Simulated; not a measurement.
# Ir (Fm-3m) as a conductor: channels at the Fermi level, part 3 of 3

Wanted: the ballistic conductance of Ir (Fm-3m) along low-index directions, as a figure of merit for narrow wires.

unnamed code; plane-wave DFT, PBE, fully relativistic PAW files, spin-orbit coupling; ballistic transport by layer matching (Landauer), zero bias.

So far, lead conductance per cell (G₀): step 3 (current along the normal of (100)) 1.84.

## Step 5: Current along the normal of (111) (continued)

Slowest decay crystal 0 over k1 and k2. At -0.0180 eV from the Fermi level (the log's summary may quote the solved energy on the other side of it), spin spinor.

Ten even steps from '_' (0.000) to '@' (0.127), each cell a mean:
```
________________________________________::____________::____
________________________________________%%++__________@@==__
________________________________________..::__________::..__
__________________________________________________++________
____________________________________________________________
______________________________________________________..____
______________________________________________________@@--__
______________________________________________________::::__
____________________________________________________________
____________________________________________________________
____________________________________________________________
____________________________________________________________
____________________________________________________________
____________________________________________________________
____++@@____________________________________________________
______==____________________________________________________
____________________________________________________________
__________--________________________________________________
__________::________________________________________________
____**@@__________%%##______________________________________
______==____________==______________________________________
____________________________________________________________
```
Columns: k1 (b1) from -0.5 to 0.467; rows upwards: k2 (b2) from -0.5 to 0.467.

The ballistic conductance of the lead is 1.8e15 S/m², 7.9 % under the 2.0e15 S/m² of the last finished run, no more than the error estimates, leads' steps apart, of 4.6 and 6.5 % together.

## Step 6: Current along the normal of (100), with changed settings

A repeat with a deliberate mistake in the input, to see how the program answers it.

This step: plane-wave DFT, PBE, fully relativistic PAW files, spin-orbit coupling; ballistic transport by layer matching (Landauer), zero bias; changed: output.transmission.de = 1.0, output.transmission.e_range = [-2, 2], scf.max_iter = 75.

System of this step: Ir. The structure is cubic, space group Fm-3m (No. 225). Conventional cell: a = 3.831 Å, b = 3.831 Å, c = 3.831 Å, α = 90.00°, β = 90.00°, γ = 90.00°. Nearest to Ir lie 12 Ir at 2.71 Å. built on the (1 0 0) plane.

File input.yaml:

```yaml
crystal:
  lattice:
    - [2.7090675001, 0.0, 0.0]
    - [0.0, 2.7090675001, 0.0]
    - [0.0, 0.0, 3.8312]
  atoms:
    - { symbol: Ir, position: [0.0, 0.0, 0.0] }
    - { symbol: Ir, position: [0.5, 0.5, 0.5] }
hamiltonian:
  xc: pbe
  pseudopotentials: { kind: paw_fr }
scf:
  occupations: { method: fermi_dirac, width: 0.1 }
  max_iter: 75
magnetization:
  noncollinear: true
  spin_orbit: true
kpoints:
  mp_grid: { grid: [15, 15, 10] }
output:
  transmission: { leads: [[0, 0]], kmesh: [26, 26], e_range: [-2, 2], de: 1.0 }
```

Started as:

```console
$ dft run input.yaml --threads 2 --pin off --max-ram 4096MiB --backend cpu --events-out ev --progress --plain --runs-dir out
```

Numbers of over 12 decimals in the logs are rounded to 6 here.

Output:

```text
[...]
Crystal: 2 atoms, lattice volume = 28.117 Å³
Basis set: ecut = 420 eV, 537 PW (Γ)
Bands: 42, of which v1, the nominal top of the filled ones, is band 34 counted from 1 (33 counted from 0)
Symmetry: 32 space group operations + 32 with time reversal
[...]
k-points: 216 of 2250
Projection manifold: j_resolved (fully-relativistic pseudo-atomic orbitals)
[...]
SCF iter   1: F=—  HF=-23934.503445 eV  |F-HF|=—  |Δ(HF+E_count)|=         —  Δρ=4.81e-2  dr2=4.52e-1  dr2_m=0.00e0 (ungated)  ethr=3.10e-3  |M|=0.00e0 ∫|m|=0.00e0 μB  |m|>n=0.0e0 m-floor=0.0e0 τ_xc=0.0e0  β_m=0.30  ⟨swp⟩=6.6  Hψ=19448  notcnv=0  defer=12
[...]
SCF iter   7: F=-23934.352979 eV  HF=-23934.352979 eV  |F-HF|=7.28e-11  |Δ(HF+E_count)|=  1.71e-10  Δρ=1.03e-6  dr2=1.52e-10  dr2_m=0.00e0 (ungated)  ethr=1.92e-11  |M|=0.00e0 ∫|m|=0.00e0 μB  |m|>n=0.0e0 m-floor=0.0e0 τ_xc=0.0e0  ⟨swp⟩=1.0  Hψ=11801  notcnv=0
SCF 1 converged in 7 iterations: F = -23934.352979 eV  dr2 = 1.52e-10
[...]
transmission: 88 of 840 steps passed
transmission: 168 of 840 steps passed
[...]
transmission: 840 of 840 steps passed
SCF converged after 7 iterations
Magnetization: |M| = 0.0000 μB,  M = (+0.0000, +0.0000, +0.0000) μB
Absolute magnetization: 0.0000 μB (∫|m|)
  site 0: m = (+0.0000, +0.0000, +0.0000) μB, |m| = 0.0000 μB  (R = 1.12 Å)
  site 1: m = (+0.0000, +0.0000, +0.0000) μB, |m| = 0.0000 μB  (R = 1.12 Å)
Free energy (F): -23934.352979 eV
[...]
Internal energy: -23934.294847 eV  (E = F + TS)
E sigma→0 (E₀):  -23934.323913 eV
Entropy (-TS):   -0.058132 eV (-29.066 meV/atom)
Fermi energy:    26.105930 eV
[...]
--- Band table (eV; the first three rows and the last of 216) ---
  k-point 0: bands = [... 30 lower, 24.9988, 24.9988, 26.8028, 26.8028, 27.2484, 27.2484, 27.4577, 27.4577, ... 4 higher]
  k-point 1: bands = [... 30 lower, 25.0387, 25.0387, 26.6303, 26.6303, 26.7187, 26.7187, 27.2636, 27.2636, ... 4 higher]
  k-point 2: bands = [... 30 lower, 25.1605, 25.1605, 25.3607, 25.3607, 26.4458, 26.4458, 26.6013, 26.6013, ... 4 higher]
  k-point 215: bands = [... 30 lower, 24.3330, 24.3330, 27.4955, 27.4955, 27.4955, 27.4955, 33.4794, 33.4794, ... 4 higher]
--- Transmission ---
  basis      : 69 plane waves across, 8 finite elements along
  points     : 105, standing for a mesh of 26 x 26
[...]
crystal 0  : Ir2, at the sites [0, 0], period 3.8312 Å: whole cells are its period
[...]
channels       : 3.621302e0 of both spins
    conductance    : none, the energies end too early or step too widely for 300 K: set another output.transmission.e_range or a lower de, or, where they end at an eighth of basis.ecutwfc, a higher one
    slowest decay  : 0.0132 /Å at (0.3846, 0.3462)
```

The job ended after 47 s (2 threads of AMD EPYC 9R45, shared host; peak memory 0.68 GiB).

Residual by cycle:

cycle, log10 residual and a bar from the least value:
```
        1       -0.3 ##############################
        2       -0.6 #############################
        3       -3.0 #####################
        4       -3.8 ###################
        5       -6.3 ###########
        6       -8.2 #####
        7       -9.8
```

The run finished. A setting was moved off its sound value on purpose, so it serves as a test and not as the result.

The fault put into the input: an energy step too wide for a conductance (output.transmission.de = 1.0 and output.transmission.e_range = [-2, 2]).

## Step 7: What came out

```json
{"Sharvin conductance along the normal of (100)": "1.9e15 S/m²", "Sharvin conductance along the normal of (110)": "2.0e15 S/m²", "Sharvin conductance along the normal of (111)": "1.8e15 S/m²"}
```

Ir (Fm-3m) conducts ballistically at 1.8 to 2.0×10¹⁵ S/m², above copper's free-electron value, G0 k_F²/4π = 1.14×10¹⁵ S/m² for k_F = 1.36 Å⁻¹. The mean over these directions is 1.9×10¹⁵ S/m²; for a spherical Fermi surface 3/(4 G/A) would give ρλ = 3.9×10⁻¹⁶ Ω m², and narrow wires want a small ρλ. The best direction conducts 8.6 % more than the worst; with an error estimate of up to 6.9 % on each value, that isn't resolved. This Fermi surface has several sheets, so the spherical formula is a guide alone. A ballistic conductance counts channels; it says nothing of how often electrons scatter.

[Logs are printed without paths, hosts, clocks, repeated set-up lines and the standing remarks that a program may print on its own settings, such as how far it seeks lower states.]

[Hosts, paths, dates, database ids (printed as entryN), source tags and the programs' standing remarks are cut or masked in the printed files.]
